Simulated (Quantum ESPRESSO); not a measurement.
# Collinear magnetic orders of MnAs with Quantum ESPRESSO, part 2 of 2

Aim: find out which collinear order of MnAs costs least.

Quantum ESPRESSO 7.5; PBE; plane waves with GBRV 1.5 PBE potentials, no spin-orbit coupling.

So far, absolute magnetization (μB): step 2 (run 1 (ferro ++)) 7.10; step 3 (antiferromagnetic, Kohn–Sham states 28, start moments [3.5 …) 6.62.

The database entry behind the starting cell differs from later determinations by our own check (0.1 to 0.3 % short, probably kX units), so it need not match the best structure at ambient conditions.

## Step 4: Run 3, typed as antiferro q=(0,0,1/2) +−+−

The cell is doubled to 8 atoms to hold this order. The wavevector q is in fractions of the reciprocal vectors of the crystal's primitive cell, as the cells of these inputs are built from it; moments change sign between cells as cos(2π q·R).

The input, pw.in:

```
&CONTROL
  calculation = 'scf'
  prefix = 'pwscf'
  outdir = './tmp'
  pseudo_dir = './pseudo'
  disk_io = 'nowf'
/
&SYSTEM
  ibrav = 0
  celldm(1) = 8
  nat = 8
  ntyp = 3
  ecutwfc = 40
  ecutrho = 280
  nbnd = 52
  occupations = 'smearing'
  smearing = 'fd'
  degauss = 0.00367493
  nspin = 2
  starting_magnetization(1) = 0.2333
  starting_magnetization(2) = -0.2333
  starting_magnetization(3) = 0
/
&ELECTRONS
  conv_thr = 1.6d-08
  electron_maxstep = 150
  mixing_beta = 0.3
/
ATOMIC_SPECIES
Mn1    54.9380 mn_pbe_v1.5.uspp.F.UPF
Mn2    54.9380 mn_pbe_v1.5.uspp.F.UPF
As     74.9216 as_pbe_v1.uspp.F.UPF
CELL_PARAMETERS alat
   0.8763604902952    0.0000000000000    0.0000000000000
  -0.4381802451476    0.7589504474591    0.0000000000000
   0.0000000000000    0.0000000000000    2.6886078438113
ATOMIC_POSITIONS crystal
Mn1     0.0000000000    0.0000000000    0.0000000000
Mn2     0.0000000000    0.0000000000    0.5000000000
Mn1     0.0000000000    0.0000000000    0.2500000000
Mn2     0.0000000000    0.0000000000    0.7500000000
As      0.3333333333    0.6666666667    0.1250000000
As      0.3333333333    0.6666666667    0.6250000000
As      0.6666666667    0.3333333333    0.3750000000
As      0.6666666667    0.3333333333    0.8750000000
K_POINTS automatic
10 10 3 0 0 0
```

Started as:

```bash
OMP_NUM_THREADS=1 mpirun -n 4 pw.x -nk 4 -in pw.in > pw.out
```

Log:

```text
     [... lines left out ...]
Program PWSCF v.7.5 starts
     [... lines left out ...]
     number of atoms/cell      =            8
     [... lines left out ...]
     number of electrons       =        80.00
     number of Kohn-Sham states=           52
     kinetic-energy cutoff     =      40.0000  Ry
     charge density cutoff     =     280.0000  Ry
     scf convergence threshold =      1.6E-08
     [... lines left out ...]
     12 Sym. Ops. (no inversion) found ( 6 have fractional translation)
     [... lines left out ...]
     number of k points=    28  Fermi-Dirac smearing, width (Ry)=  0.0037
     [... lines left out ...]
     iteration # 15     ecut=    40.00 Ry     beta= 0.30
     [... lines left out ...]
     Magnetic moment per site  (integrated on atomic sphere of radius R)
     atom   1 (R=0.251)  charge= 13.3566  magn=  3.0981
     atom   2 (R=0.251)  charge= 13.3566  magn= -3.0981
     atom   3 (R=0.251)  charge= 13.3566  magn=  3.0981
     atom   4 (R=0.251)  charge= 13.3566  magn= -3.0981
     atom   5 (R=0.251)  charge=  2.9889  magn= -0.1213
     atom   6 (R=0.251)  charge=  2.9889  magn=  0.1213
     atom   7 (R=0.251)  charge=  3.0019  magn=  0.0000
     atom   8 (R=0.251)  charge=  3.0019  magn=  0.0000
     [... lines left out ...]
     the Fermi energy is    11.2016 ev
!    total energy              =   -1006.04633236 Ry
     estimated scf accuracy    <          2.0E-09 Ry
     smearing contrib. (-TS)   =      -0.00299331 Ry
     [... lines left out ...]
     total magnetization       =     0.00 Bohr mag/cell
     absolute magnetization    =    13.72 Bohr mag/cell
     convergence has been achieved in  15 iterations
```

It took 97 s on 4 MPI ranks of Intel Xeon Platinum 8259CL at 2.50GHz (Skylake/Cascade Lake), shared host; peak memory 0.82 GiB.

Spin moment in the atom's sphere by atom:

```csv
atom,spin moment in the atom's sphere (μB)
Mn1,3.10
Mn2,-3.10
Mn3,3.10
Mn4,-3.10
As5,-0.12
As6,0.12
As7,0.00
As8,0.00
```

This step gave:

```yaml
smearing_term_ts: 0.04073 eV
magnetization: 0 μB
absolute_magnetization: 13.72 μB
final_state: antiferromagnetic
```

## Step 5: Run 4 (antiferro q=(0,1/2,0) +−+−)

This order needs a doubled cell of 8 atoms.

The input, pw.in:

```
&CONTROL
  calculation = 'scf'
  prefix = 'pwscf'
  outdir = './tmp'
  pseudo_dir = './pseudo'
  disk_io = 'nowf'
/
&SYSTEM
  ibrav = 0
  celldm(1) = 8
  nat = 8
  ntyp = 3
  ecutwfc = 40
  ecutrho = 280
  nbnd = 52
  occupations = 'smearing'
  smearing = 'fd'
  degauss = 0.00367493
  nspin = 2
  starting_magnetization(1) = 0.2333
  starting_magnetization(2) = -0.2333
  starting_magnetization(3) = 0
/
&ELECTRONS
  conv_thr = 1.6d-08
  electron_maxstep = 150
  mixing_beta = 0.3
/
ATOMIC_SPECIES
Mn1    54.9380 mn_pbe_v1.5.uspp.F.UPF
Mn2    54.9380 mn_pbe_v1.5.uspp.F.UPF
As     74.9216 as_pbe_v1.uspp.F.UPF
CELL_PARAMETERS alat
   0.8763604902952    0.0000000000000    0.0000000000000
  -0.8763604902952    1.5179008949182    0.0000000000000
   0.0000000000000    0.0000000000000    1.3443039219057
ATOMIC_POSITIONS crystal
Mn1     0.0000000000    0.0000000000    0.0000000000
Mn2     0.0000000000    0.5000000000    0.0000000000
Mn1     0.0000000000    0.0000000000    0.5000000000
Mn2     0.0000000000    0.5000000000    0.5000000000
As      0.3333333333    0.3333333334    0.2500000000
As      0.3333333333    0.8333333333    0.2500000000
As      0.6666666667    0.1666666666    0.7500000000
As      0.6666666667    0.6666666666    0.7500000000
K_POINTS automatic
10 5 6 0 0 0
```

Log:

```text
     [... lines left out ...]
Program PWSCF v.7.5 starts
     [... lines left out ...]
     number of atoms/cell      =            8
     [... lines left out ...]
     number of electrons       =        80.00
     number of Kohn-Sham states=           52
     kinetic-energy cutoff     =      40.0000  Ry
     charge density cutoff     =     280.0000  Ry
     scf convergence threshold =      1.6E-08
     [... lines left out ...]
      8 Sym. Ops., with inversion, found ( 4 have fractional translation)
     [... lines left out ...]
     number of k points=    72  Fermi-Dirac smearing, width (Ry)=  0.0037
     [... lines left out ...]
     iteration # 13     ecut=    40.00 Ry     beta= 0.30
     [... lines left out ...]
     Magnetic moment per site  (integrated on atomic sphere of radius R)
     atom   1 (R=0.251)  charge= 13.3610  magn=  3.0219
     atom   2 (R=0.251)  charge= 13.3612  magn= -3.0221
     atom   3 (R=0.251)  charge= 13.3610  magn=  3.0219
     atom   4 (R=0.251)  charge= 13.3612  magn= -3.0221
     atom   5 (R=0.251)  charge=  2.9929  magn=  0.0240
     atom   6 (R=0.251)  charge=  2.9927  magn= -0.0240
     atom   7 (R=0.251)  charge=  2.9927  magn= -0.0240
     atom   8 (R=0.251)  charge=  2.9929  magn=  0.0240
     [... lines left out ...]
     the Fermi energy is    11.1144 ev
!    total energy              =   -1006.03001612 Ry
     estimated scf accuracy    <       0.00000001 Ry
     smearing contrib. (-TS)   =      -0.00347777 Ry
     [... lines left out ...]
     total magnetization       =    -0.00 Bohr mag/cell
     absolute magnetization    =    13.27 Bohr mag/cell
     convergence has been achieved in  13 iterations
```

Elapsed: 3.5 min, on 4 MPI ranks; peak memory 0.98 GiB.

This step gave:

```
smearing term TS       : 0.04732 eV
magnetization          : 0 μB
absolute magnetization : 13.27 μB
final state            : antiferromagnetic
largest moment         : 3.022 μB
```

## Step 6: Run 5, typed as antiferro q=(0,1/2,0) +−−+

The cell is doubled to 8 atoms to hold this order.

Changes to pw.in since step 5:

```diff
@@ -39,4 +39,4 @@
 Mn2     0.0000000000    0.5000000000    0.0000000000
-Mn1     0.0000000000    0.0000000000    0.5000000000
-Mn2     0.0000000000    0.5000000000    0.5000000000
+Mn2     0.0000000000    0.0000000000    0.5000000000
+Mn1     0.0000000000    0.5000000000    0.5000000000
 As      0.3333333333    0.3333333334    0.2500000000
```

Log:

```text
     [... lines left out ...]
Program PWSCF v.7.5 starts
     [... lines left out ...]
     number of atoms/cell      =            8
     [... lines left out ...]
     number of electrons       =        80.00
     number of Kohn-Sham states=           52
     kinetic-energy cutoff     =      40.0000  Ry
     charge density cutoff     =     280.0000  Ry
     scf convergence threshold =      1.6E-08
     [... lines left out ...]
      8 Sym. Ops., with inversion, found ( 4 have fractional translation)
     [... lines left out ...]
     number of k points=    72  Fermi-Dirac smearing, width (Ry)=  0.0037
     [... lines left out ...]
     iteration # 13     ecut=    40.00 Ry     beta= 0.30
     [... lines left out ...]
     Magnetic moment per site  (integrated on atomic sphere of radius R)
     atom   1 (R=0.251)  charge= 13.3542  magn=  3.1542
     atom   2 (R=0.251)  charge= 13.3541  magn= -3.1541
     atom   3 (R=0.251)  charge= 13.3541  magn= -3.1541
     atom   4 (R=0.251)  charge= 13.3542  magn=  3.1542
     atom   5 (R=0.251)  charge=  3.0082  magn= -0.0000
     atom   6 (R=0.251)  charge=  3.0082  magn= -0.0000
     atom   7 (R=0.251)  charge=  3.0082  magn= -0.0000
     atom   8 (R=0.251)  charge=  3.0082  magn= -0.0000
     [... lines left out ...]
     the Fermi energy is    11.2321 ev
!    total energy              =   -1006.02324053 Ry
     estimated scf accuracy    <       0.00000001 Ry
     smearing contrib. (-TS)   =      -0.00344490 Ry
     [... lines left out ...]
     total magnetization       =     0.00 Bohr mag/cell
     absolute magnetization    =    13.95 Bohr mag/cell
     convergence has been achieved in  13 iterations
```

It took 3.4 min on 4 MPI ranks; peak memory 1.1 GiB.

Read from the output:

```yaml
smearing_term_ts: 0.04687 eV
magnetization: 0 μB
absolute_magnetization: 13.95 μB
final_state: antiferromagnetic
largest_moment: 3.154 μB
```

## Step 7: Start 6: no spin polarisation

The input, pw.in:

```
&CONTROL
  calculation = 'scf'
  prefix = 'pwscf'
  outdir = './tmp'
  pseudo_dir = './pseudo'
  disk_io = 'nowf'
/
&SYSTEM
  ibrav = 0
  celldm(1) = 8
  nat = 4
  ntyp = 2
  ecutwfc = 40
  ecutrho = 280
  nbnd = 28
  occupations = 'smearing'
  smearing = 'fd'
  degauss = 0.00367493
/
&ELECTRONS
  conv_thr = 8d-09
  electron_maxstep = 150
  mixing_beta = 0.3
/
ATOMIC_SPECIES
Mn     54.9380 mn_pbe_v1.5.uspp.F.UPF
As     74.9216 as_pbe_v1.uspp.F.UPF
CELL_PARAMETERS alat
   0.8763604902952    0.0000000000000    0.0000000000000
  -0.4381802451476    0.7589504474591    0.0000000000000
   0.0000000000000    0.0000000000000    1.3443039219057
ATOMIC_POSITIONS crystal
Mn      0.0000000000    0.0000000000    0.0000000000
Mn      0.0000000000    0.0000000000    0.5000000000
As      0.3333333333    0.6666666667    0.2500000000
As      0.6666666667    0.3333333333    0.7500000000
K_POINTS automatic
10 10 6 0 0 0
```

Log:

```text
     [... lines left out ...]
Program PWSCF v.7.5 starts
     [... lines left out ...]
     number of atoms/cell      =            4
     [... lines left out ...]
     number of electrons       =        40.00
     number of Kohn-Sham states=           28
     kinetic-energy cutoff     =      40.0000  Ry
     charge density cutoff     =     280.0000  Ry
     scf convergence threshold =      8.0E-09
     [... lines left out ...]
     24 Sym. Ops., with inversion, found (12 have fractional translation)
     [... lines left out ...]
     number of k points=    56  Fermi-Dirac smearing, width (Ry)=  0.0037
     [... lines left out ...]
     iteration # 12     ecut=    40.00 Ry     beta= 0.30
     [... lines left out ...]
     the Fermi energy is    10.7524 ev
!    total energy              =    -502.90515655 Ry
     estimated scf accuracy    <          1.2E-09 Ry
     smearing contrib. (-TS)   =      -0.00663923 Ry
     [... lines left out ...]
     convergence has been achieved in  12 iterations
```

Elapsed: 20 s, on 4 MPI ranks; peak memory 0.42 GiB.

Numbers from this step:

```
smearing term TS : 0.09033 eV
final state      : non-magnetic (no spin polarisation)
```

## Step 8: The states side by side

An order is kept where moments of 0.15 μB or more survive with the typed signs; meshes match where a doubled cell samples the same k points as the first cell.

Orders:

```csv
start,final state,typed order kept,energy over the lowest (meV a seeded atom),largest site moment (μB),net moment (μB a cell of the first run),mesh matched,CPU time (s)
ferro ++,ferromagnetic,yes,0,3.185,6.329,yes,144.8
antiferro +-,antiferromagnetic,yes,73.16,3.027,0,yes,178.6
"antiferro q=(0,0,1/2) +-+-",antiferromagnetic,yes,16.02,3.098,0,yes,385.4
"antiferro q=(0,1/2,0) +-+-",antiferromagnetic,yes,71.52,3.022,0,yes,845.4
"antiferro q=(0,1/2,0) +--+",antiferromagnetic,yes,94.56,3.154,0,yes,811.6
no spin polarisation,non-magnetic,-,818.8,0,0,yes,77.95
```

## Step 9: Summary of results

```json
{
 "lowest state found": "ferromagnetic (from ferro ++)",
 "largest site moment": "3.18 μB",
 "next state with moments": "antiferromagnetic, 16.0 meV a seeded atom higher",
 "state without moments": "819 meV a seeded atom higher"
}
```

Forming the moments gains more than four times the spread of the orders, as local moments do. Only these 6 starts were compared; other wavevectors, canted and longer-period orders were not.

[Logs and program files are shortened in this print: banners, set-up blocks, solver, clock and traceback lines can be left out without a mark of their own.]

[Logs are printed without paths, hosts, clocks, repeated set-up lines and the standing remarks that a program may print on its own settings, such as how far it seeks lower states.]

[Hosts, paths, dates, database ids (printed as entryN), source tags and the programs' standing remarks are cut or masked in the printed files.]

[Where a cell is said to come from a database of computed structures, the database is the Materials Project.]
